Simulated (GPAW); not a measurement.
# K K-edge XANES of KCdN3O6 (R3), part 2 of 3

What does one-electron theory with a core hole give for the K K edge of KCdN3O6 (R3)?

GPAW 26.7.0; X-ray absorption from dipole matrix elements to empty bands, plane-wave PAW LDA.

So far. Step 2 (The field without a hole): The mesh shows a gap of 2.22 eV, so the hole is first treated in a charged cell, without the excited electron. Step 3 (Spectrum without a core hole, K atom 2): Main maxima below 30 eV (height): 0.1 eV (0.23), 5.4 eV (1.28), 7.8 eV (2.99), 10.6 eV (1.40) and 20.8 eV (1.09). A K edge sees empty p states on the absorber.

## (5) Spectrum with FCH, K atom 2

The holes are 5.3 Å apart. In GPAW the data set carries the hole's charge, so charge=0 means a charged cell and charge=-1 a neutral one. The excited electron is left out and a uniform background balances the charge. After the field has converged, empty bands are computed with the density fixed and the dipole matrix elements are summed.

The input, xas.py:

```python
import numpy as np
from ase import Atoms
from ase.parallel import parprint, paropen
from gpaw import GPAW, PW, FermiDirac, Mixer, MixerDif, setup_paths
from gpaw.test import gen
setup_paths.insert(0, '.')
gen('K', name='fch1s', xcname='LDA', corehole=(1, 0, 1), write_xml=True)
from gpaw.mpi import world
world.barrier()

atoms = Atoms('CdKO6N3',
    cell=[[3.79435, 2.19066899, 3.04283333],
     [-3.79435, 2.19066899, 3.04283333],
     [0, -4.38133799, 3.04283333]],
    scaled_positions=[[0.1096, 0.1096, 0.1096],
     [0.6396, 0.6396, 0.6396],
     [0.1658, 0.6846, 0.3232],
     [0.6846, 0.3232, 0.1658],
     [0.3232, 0.1658, 0.6846],
     [0.1642, 0.6814, 0.9275],
     [0.6814, 0.9275, 0.1642],
     [0.9275, 0.1642, 0.6814],
     [0.1746, 0.5631, 0.1245],
     [0.5631, 0.1245, 0.1746],
     [0.1245, 0.1746, 0.5631]],
    pbc=True)
atoms.calc = calc = GPAW(legacy_gpaw=True, mode=PW(500, force_complex_dtype=True), xc='LDA', setups={1: 'fch1s'},
    kpts={'size': (4, 4, 4), 'gamma': True}, occupations=FermiDirac(0.02),
    charge=0, mixer=Mixer(0.1, 5, 50), maxiter=150,
    convergence={'density': 0.0001, 'eigenstates': 1e-6}, txt='scf.txt')
energy = atoms.get_potential_energy() + calc.get_reference_energy()
ef = calc.get_fermi_level()
out = dict(energy=energy, fermi=ef, forces=atoms.get_forces().tolist())
parprint(f'all-electron energy {energy:.4f} eV, Fermi level {ef:.4f} eV')
ev = np.array([[calc.get_eigenvalues(k, s) for k in range(len(calc.get_ibz_k_points()))] for s in range(calc.get_number_of_spins())])
out['homo'], out['lumo'], out['counts'] = ev[ev < ef].max(), ev[ev > ef].min(), sorted(set((ev < ef).sum((0, 2)).tolist()))
out['filled'] = (ev[:, 0] < ef).sum(1).tolist()

from ase.units import Ha
from gpaw.xas import dipole_matrix_elements
nb = int(calc.get_number_of_electrons() / 2) + 93
top, nb = nb, nb + 8 + nb // 12
nscf = calc.fixed_density(kpts={'size': (4, 4, 4), 'gamma': True}, nbands=nb,
    convergence={'bands': top, 'eigenstates': 5e-3}, maxiter=60, txt='nscf.txt')
cell = atoms.cell.array
ops = [cell.T @ U.T @ np.linalg.inv(cell.T) for U in nscf.wfs.kd.symmetry.op_scc]
filled = [36]  # bands filled in the ground state, by spin
E = np.arange(-6, 34, 0.1)
fwhm = np.interp(E, [4, 25], [0.9, 3.5])
Y, X, zero, highest = 0, 0, 1e9, 1e9
for spin in range(nscf.get_number_of_spins()):
    wfs = nscf.wfs
    mine = wfs.bd.get_slice()  # this rank's bands
    A = dipole_matrix_elements(wfs.setups[1])
    eps = np.zeros((wfs.kd.nibzkpts, nb))
    d = np.zeros((3, A.shape[1], wfs.kd.nibzkpts, nb), complex)
    for kpt in wfs.kpt_u:
        if kpt.s == spin and 1 in kpt.P_ani:
            eps[kpt.k, mine] = kpt.eps_n * Ha
            d[:, :, kpt.k, mine] = (kpt.weight * wfs.nspins / 2) ** 0.5 * np.inner(A, kpt.P_ani[1])
    world.sum(eps)
    world.sum(d)
    T = np.einsum('amkn,bmkn->abkn', d, d.conj()).real
    T = sum(np.einsum('ai,ijkn,bj->abkn', R, T, R) for R in ops) / len(ops)
    empty = np.ones_like(eps, bool) & (np.arange(nb) >= filled[spin])
    zero, highest = min(zero, eps[empty].min()), min(highest, eps[:, top - 1].min())
    lines = [(eps, T, empty)] if spin == 0 else lines + [(eps, T, empty)]
for eps, T, empty in lines:
    f = np.einsum('aakn->akn', T).reshape(3, -1)
    x = eps.ravel() - zero
    w = np.interp(x, E, fwhm) / 2.35482
    g = np.exp(-0.5 * ((E[:, None] - x) / w) ** 2) / (w * (2 * np.pi) ** 0.5)
    Y = Y + (f * empty.ravel()) @ g.T
    X = X + (f * ~empty.ravel()) @ g.T
out.update(E=E.round(2).tolist(), xas=Y.tolist(), xes=X.tolist(), zero=zero, valid=highest - zero, nk=len(eps), nb=nb)
for i in range(0, len(E), 10):
    parprint(f'{E[i]:7.2f}', *(f'{v:10.3e}' for v in Y[:, i]))
import json
with paropen('out.json', 'w') as f:
    json.dump(out, f)
```

Started as:

```bash
$ OMP_NUM_THREADS=1 mpirun -n 4 gpaw python xas.py
```

Numbers of over 12 decimals in the logs are rounded to 6 here.

What it wrote:

```text
Input parameters:
  convergence: {density: 0.0001,
                eigenstates: 1e-06}
  kpts: {gamma: True,
         size: (4, 4, 4)}
  maxiter: 150
  mixer: {backend: pulay,
          beta: 0.1,
          method: separate,
          nmaxold: 5,
          weight: 50}
  mode: {ecut: 500.0,
         force_complex_dtype: True,
         name: pw}
  occupations: {fixmagmom: False,
                name: fermi-dirac,
                width: 0.02}
  setups: {1: fch1s}

Initialize ...

[... PAW data sets ...]

Reference energy: -181337.519283  # eV

Spin-paired calculation

[... convergence settings ...]
Symmetries present (total): 1
  [... symmetry matrices ...]

64 k-points: 4 x 4 x 4 Monkhorst-Pack grid + [1/8,1/8,1/8]
36 k-points in the irreducible part of the Brillouin zone
       k-points in crystal coordinates                weights
   0:     0.00000000    0.00000000    0.00000000          1/64
   1:     0.00000000    0.00000000    0.25000000          2/64
   2:     0.00000000    0.00000000    0.50000000          1/64
   3:     0.00000000    0.25000000   -0.25000000          2/64
   4:     0.00000000    0.25000000    0.00000000          2/64
   5:     0.00000000    0.25000000    0.25000000          2/64
   6:     0.00000000    0.25000000    0.50000000          2/64
   7:     0.00000000    0.50000000    0.00000000          1/64
   8:     0.00000000    0.50000000    0.25000000          2/64
   9:     0.00000000    0.50000000    0.50000000          1/64
          ...
  35:     0.50000000    0.50000000    0.50000000          1/64

Wave functions: Plane wave expansion
  Cutoff energy: 500.000 eV
  Number of coefficients (min, max): 3840, 3868
  Pulay-stress correction: 0.000000 eV/Ang^3 (de/decut=0.000000)
  Using FFTW library
  Wavefunction extrapolation:
    Improved wavefunction reuse through dual PAW basis

Occupation numbers: Fermi-Dirac:
  width: 0.0200  # eV

Eigensolver
   Davidson(niter=2)

Densities:
  Coarse grid: 28*28*28 grid
  Fine grid: 56*56*56 grid
  Total Charge: 1.000000

Density mixing:
  Method: separate
  Backend: pulay
  Linear mixing parameter: 0.1
  old densities: 5
  Width of damping distribution: 1.1
  Damping of long wavelength oscillations: 50

[... Hamiltonian set-up ...]
Number of atoms: 11
Number of atomic orbitals: 50
Number of bands in calculation: 48
Number of valence electrons: 72
Bands to converge: occupied

... initialized

Initializing position-dependent things.

Density initialized from atomic densities
Creating initial wave functions:
  48 bands from LCAO basis set

             O

              K
                    O
       O O        O
           N      N
              O
            N
              Cd

Atomic positions and initial magnetic moments

Positions:
   0 Cd    -0.000000   -0.000000    1.000484    ( 0.0000,  0.0000,  0.0000)
   1 K     -0.000000   -0.000000    5.838589    ( 0.0000,  0.0000,  0.0000)
   2 O     -1.968509    0.446896    3.571069    ( 0.0000,  0.0000,  0.0000)
   3 O      1.371278    1.481330    3.571069    ( 0.0000,  0.0000,  0.0000)
   4 O      0.597231   -1.928227    3.571069    ( 0.0000,  0.0000,  0.0000)
   5 O     -1.962438   -2.211261    5.395248    ( 0.0000,  0.0000,  0.0000)
   6 O     -0.933790    2.805152    5.395248    ( 0.0000,  0.0000,  0.0000)
   7 O      2.896227   -0.593890    5.395248    ( 0.0000,  0.0000,  0.0000)
   8 N     -1.474105    1.070580    2.623531    ( 0.0000,  0.0000,  0.0000)
   9 N      1.664202    0.741322    2.623531    ( 0.0000,  0.0000,  0.0000)
  10 N     -0.190097   -1.811902    2.623531    ( 0.0000,  0.0000,  0.0000)

Unit cell:
           periodic     x           y           z      points  spacing
  1. axis:    yes    3.794350    2.190669    3.042833    28     0.1905
  2. axis:    yes   -3.794350    2.190669    3.042833    28     0.1905
  3. axis:    yes    0.000000   -4.381338    3.042833    28     0.1905

  Lengths:   5.334319   5.334319   5.334319
  Angles:   90.683069  90.683069  90.683070

Effective grid spacing dv^(1/3) = 0.1905

iter:   1   -85.354705
iter:   2   -83.253402   -1.09  -1.01
iter:   3   -81.010112   -0.98  -1.11
iter:   4   -80.815610   -1.48  -1.39
iter:   5   -80.738749   -1.99  -1.64
iter:   6   -80.690058   -2.63  -2.00
iter:   7   -80.690322   -3.77  -2.64
iter:   8   -80.688175c  -3.67  -2.75
iter:   9   -80.687789c  -4.69  -3.14
iter:  10   -80.687751c  -6.14c -3.46
iter:  11   -80.687693c  -5.50  -3.53
iter:  12   -80.687696c  -6.01c -3.79
iter:  13   -80.687685c  -6.29c -3.95
iter:  14   -80.687685c  -7.69c -4.35c

Converged after 14 iterations.

Dipole moment: (-0.000000, 0.000000, -8.077971) |e|*Ang

Energy contributions relative to reference atoms: (reference = -181337.519283)

Kinetic:        +30.707858
Potential:      -42.611823
External:        +0.000000
XC:             -67.900246
Entropy (-ST):   -0.000000
Local:           -0.883474
SIC:             +0.000000
--------------------------
Free energy:    -80.687685
Extrapolated:   -80.687685

Showing only first 2 kpts
 Kpt  Band  Eigenvalues  Occupancy
  0    34      2.95835    2.00000
  0    35      2.95835    2.00000
  0    36      5.07069    0.00000
  0    37      5.07069    0.00000

  1    34      2.51938    2.00000
  1    35      2.95932    2.00000
  1    36      4.92015    0.00000
[...]
Fermi level: 3.54855

Gap: 1.840 eV
Transition (v -> c):
  (s=0, k=1, n=35, [0.00, 0.00, 0.25]) -> (s=0, k=7, n=36, [0.00, 0.50, 0.00])
Direct/indirect transitions are different
Direct gap: 1.845 eV
Transition at: (s=0, k=7, n=35, [0.00, 0.50, 0.00])

Forces in eV/Ang:
  0 Cd    0.00001    0.00001    0.17007
  1 K    -0.00000   -0.00000   -0.45572
  2 O    -0.08246    0.16641    0.20528
  3 O     0.18534   -0.01179    0.20528
  4 O    -0.10288   -0.15461    0.20529
  5 O    -0.56159    0.94009    0.06997
  6 O     1.09493    0.01631    0.06997
  7 O    -0.53335   -0.95640    0.06997
  8 N     0.71722   -0.97166   -0.16766
  9 N    -1.20008   -0.13531   -0.16766
 10 N     0.48288    1.10696   -0.16765
Scalar-relativistic atomic LDA calculation for K (Potassium, Z=19)
Core hole in 1s state (1s occupation: 1.0)
600 radial gridpoints.
|------------------------------------------------|
|------------------------------------------------|
[... the atom generator's iteration count ...]

Energy contributions:
-------------------------
Kinetic:     +469.366302
XC:           -26.651020
Potential:   -910.221085
-------------------------
Total:       -467.505804

state      eigenvalue         ekin         rmax
-----------------------------------------------
1s^1.0 :  -137.009401   178.002510        0.053
2s^2.0 :   -14.952275    30.996296        0.308
2p^6.0 :   -12.557947    30.837461        0.248
3s^2.0 :    -1.923222     6.111175        1.010
3p^6.0 :    -1.291340     5.210461        1.046
4s^1.0 :    -0.332521     0.861316        3.154
-----------------------------------------------
(units: Bohr and Hartree)

Generating PAW setup
Kinetic energy of the core from tauc = 426.649692
Cutoffs:
rc(s)=2.120
rc(p)=2.090
rc(d)=1.770
rc(vbar)=2.070
rc(comp)=2.090
rc(nct)=2.120

Kinetic energy of the core states: 425.019867
Charge: 1.0
Core electrons: 9.0
Valence electrons: 9.0
Pseudo-core charge: 0.000157
Shape function alpha=2.289
Pseudo-electron charge 6.225162
state    eigenvalue         norm
--------------------------------
3s(2) :    -1.923222     0.851849
4s(1) :    -0.332521     0.979351
3p(6) :    -1.291340     0.590326
*p    :    -0.291340
*d    :     0.000000
--------------------------------

Diagonalizing with gridspacing h=0.050

state   all-electron     PAW
-------------------------------
3s:      -1.923222    -1.923900
3p:      -1.291340    -1.292876
*d:                   -0.316348
*f:                   -0.033378
-------------------------------
all-electron energy -181418.2070 eV, Fermi level 3.5486 eV
[...]
31.00  1.249e-06  1.249e-06  1.217e-06
  32.00  1.143e-06  1.143e-06  1.154e-06
  33.00  1.042e-06  1.042e-06  1.111e-06
```

The job ended after 71 s (4 MPI ranks of Intel Xeon Platinum 8375C at 2.90GHz (Ice Lake), shared host; peak memory 0.44 GiB; 4.7 min of CPU time).

The K K spectrum, K atom 2, full core hole (charged cell) (energy from the lowest empty level; intensity scaled to a mean of 1 over the first 20 eV; polarised curves are means over the symmetry-equivalent atoms):

| E (eV) | isotropic | ε ⊥ c | ε ∥ c |
| --- | --- | --- | --- |
| -2.00 | 0.00 | 0.00 | 0.00 |
| -1.25 | 0.00 | 0.00 | 0.00 |
| -0.50 | 0.03 | 0.04 | 0.03 |
| 0.25 | 0.23 | 0.23 | 0.23 |
| 1.00 | 0.05 | 0.05 | 0.05 |
| 1.75 | 0.10 | 0.11 | 0.09 |
| 2.50 | 0.11 | 0.11 | 0.12 |
| 3.25 | 0.07 | 0.06 | 0.08 |
| 4.00 | 0.50 | 0.51 | 0.47 |
| 4.75 | 2.43 | 2.40 | 2.49 |
| 5.50 | 3.88 | 3.69 | 4.24 |
| 6.25 | 3.12 | 3.18 | 2.99 |
| 7.00 | 1.92 | 2.02 | 1.70 |
| 7.75 | 1.06 | 1.08 | 1.01 |
| 8.50 | 0.56 | 0.56 | 0.54 |
| 9.25 | 0.69 | 0.69 | 0.68 |
| 10.00 | 0.96 | 0.94 | 1.01 |
| 10.75 | 1.11 | 1.10 | 1.13 |
| 11.50 | 0.90 | 0.94 | 0.83 |
| 12.25 | 0.63 | 0.66 | 0.57 |
| 13.00 | 0.53 | 0.53 | 0.53 |
| 13.75 | 0.58 | 0.58 | 0.59 |
| 14.50 | 0.70 | 0.71 | 0.67 |
| 15.25 | 0.83 | 0.86 | 0.77 |
| 16.00 | 0.96 | 0.98 | 0.91 |
| 16.75 | 1.03 | 1.02 | 1.06 |
| 17.50 | 1.03 | 0.99 | 1.10 |
| 18.25 | 0.97 | 0.94 | 1.04 |
| 19.00 | 0.94 | 0.92 | 0.96 |
| 19.75 | 0.95 | 0.94 | 0.96 |
| 20.50 | 0.98 | 0.97 | 0.98 |
| 21.25 | 0.98 | 0.97 | 0.99 |
| 22.00 | 0.96 | 0.95 | 0.99 |
| 22.75 | 0.95 | 0.94 | 0.98 |
| 23.50 | 0.95 | 0.94 | 0.99 |
| 24.25 | 0.96 | 0.95 | 0.99 |
| 25.00 | 0.97 | 0.97 | 0.98 |
| 25.75 | 1.01 | 1.01 | 1.00 |
| 26.50 | 1.09 | 1.10 | 1.06 |
| 27.25 | 1.21 | 1.23 | 1.17 |
| 28.00 | 1.33 | 1.35 | 1.29 |
| 28.75 | 1.40 | 1.42 | 1.35 |
| 29.50 | 1.39 | 1.41 | 1.35 |
| 30.25 | 1.34 | 1.36 | 1.31 |
| 31.00 | 1.27 | 1.28 | 1.25 |
| 31.75 | 1.20 | 1.20 | 1.20 |

Main maxima below 30 eV (height): 0.3 eV (0.23), 5.6 eV (3.91), 10.7 eV (1.12), 17.1 eV (1.04) and 29.1 eV (1.40). 

The hole costs E(hole) − E(ground) = 3607.53 eV, and the lowest empty level of the hole cell on the spectrum's mesh lies at 4.80 eV, which puts the zero at 3612.33 eV. One term is added: -19.73 eV, since the hole is spin-paired here and a spin-polarised one costs that much less in the free atom (computed apart). The photon energy is then 3592.60 eV. The tabulated edge of the element is 3608.4 eV. The functional and the charged cell's background leave an error in such absolute values: in the free atom LDA prices this hole 11.1 eV below PBE (computed apart), and PBE is itself good to a few eV.

## (6) Reference energy of the cell

The mesh changes for the next run, so it gets a reference energy of its own.

The input, scf.py:

```python
import numpy as np
from ase import Atoms
from ase.parallel import parprint, paropen
from gpaw import GPAW, PW, FermiDirac, Mixer, MixerDif, setup_paths
from gpaw.test import gen
setup_paths.insert(0, '.')
gen('K', name='nch1s', xcname='LDA', corehole=(1, 0, 0), write_xml=True)
from gpaw.mpi import world
world.barrier()

atoms = Atoms('CdKO6N3',
    cell=[[3.79435, 2.19066899, 3.04283333],
     [-3.79435, 2.19066899, 3.04283333],
     [0, -4.38133799, 3.04283333]],
    scaled_positions=[[0.1096, 0.1096, 0.1096],
     [0.6396, 0.6396, 0.6396],
     [0.1658, 0.6846, 0.3232],
     [0.6846, 0.3232, 0.1658],
     [0.3232, 0.1658, 0.6846],
     [0.1642, 0.6814, 0.9275],
     [0.6814, 0.9275, 0.1642],
     [0.9275, 0.1642, 0.6814],
     [0.1746, 0.5631, 0.1245],
     [0.5631, 0.1245, 0.1746],
     [0.1245, 0.1746, 0.5631]],
    pbc=True)
atoms.calc = calc = GPAW(legacy_gpaw=True, mode=PW(500, force_complex_dtype=True), xc='LDA', setups={1: 'nch1s'},
    kpts={'size': (2, 2, 2), 'gamma': True}, occupations=FermiDirac(0.02),
    charge=0, mixer=Mixer(0.1, 5, 50), maxiter=150,
    convergence={'density': 0.0001, 'eigenstates': 1e-6}, txt='scf.txt')
energy = atoms.get_potential_energy() + calc.get_reference_energy()
ef = calc.get_fermi_level()
out = dict(energy=energy, fermi=ef, forces=atoms.get_forces().tolist())
parprint(f'all-electron energy {energy:.4f} eV, Fermi level {ef:.4f} eV')
ev = np.array([[calc.get_eigenvalues(k, s) for k in range(len(calc.get_ibz_k_points()))] for s in range(calc.get_number_of_spins())])
out['homo'], out['lumo'], out['counts'] = ev[ev < ef].max(), ev[ev > ef].min(), sorted(set((ev < ef).sum((0, 2)).tolist()))
out['filled'] = (ev[:, 0] < ef).sum(1).tolist()
import json
with paropen('out.json', 'w') as f:
    json.dump(out, f)
```

Started as:

```bash
$ OMP_NUM_THREADS=1 mpirun -n 4 gpaw python scf.py
```

What it wrote:

```text
Input parameters:
  convergence: {density: 0.0001,
                eigenstates: 1e-06}
  kpts: {gamma: True,
         size: (2, 2, 2)}
  maxiter: 150
  mixer: {backend: pulay,
          beta: 0.1,
          method: separate,
          nmaxold: 5,
          weight: 50}
  mode: {ecut: 500.0,
         force_complex_dtype: True,
         name: pw}
  occupations: {fixmagmom: False,
                name: fermi-dirac,
[...]
3s(2) :    -1.292727     0.968078
4s(1) :    -0.089213     0.996153
3p(6) :    -0.692304     0.721542
*p    :     0.307696
*d    :     0.000000
--------------------------------

Diagonalizing with gridspacing h=0.050

state   all-electron     PAW
-------------------------------
3s:      -1.292727    -1.293301
3p:      -0.692304    -0.693571
*d:                    0.006385
*f:                    0.053587
-------------------------------
all-electron energy -185025.7647 eV, Fermi level 2.9093 eV
[key lines of the parts left out:]
Converged after 13 iterations.
Dipole moment: (-0.000013, 0.000006, -8.747412) |e|*Ang
Free energy:    -69.056296
Fermi level: 2.90925
```

Elapsed: 10 s, on 4 MPI ranks; peak memory 0.25 GiB.

Reference energy: -185025.765 eV with the cores included.

(Continued in part 3 of 3.)

[Banner, clock and machine lines of the logs are left out without a mark of their own.]

[Logs are printed without paths, hosts, clocks, repeated set-up lines and the standing remarks that a program may print on its own settings, such as how far it seeks lower states.]

[Hosts, paths, dates, database ids (printed as entryN), source tags and the programs' standing remarks are cut or masked in the printed files.]

[Lists of maxima count a maximum above −3 eV only where it reaches 4 % of the highest in the window and stands out from its surroundings by 2 % of it (1.5 % where it reaches 55 %); shoulders and weaker maxima are passed over, and of the rest the first, up to two pre-edge ones and the few strongest are named.]
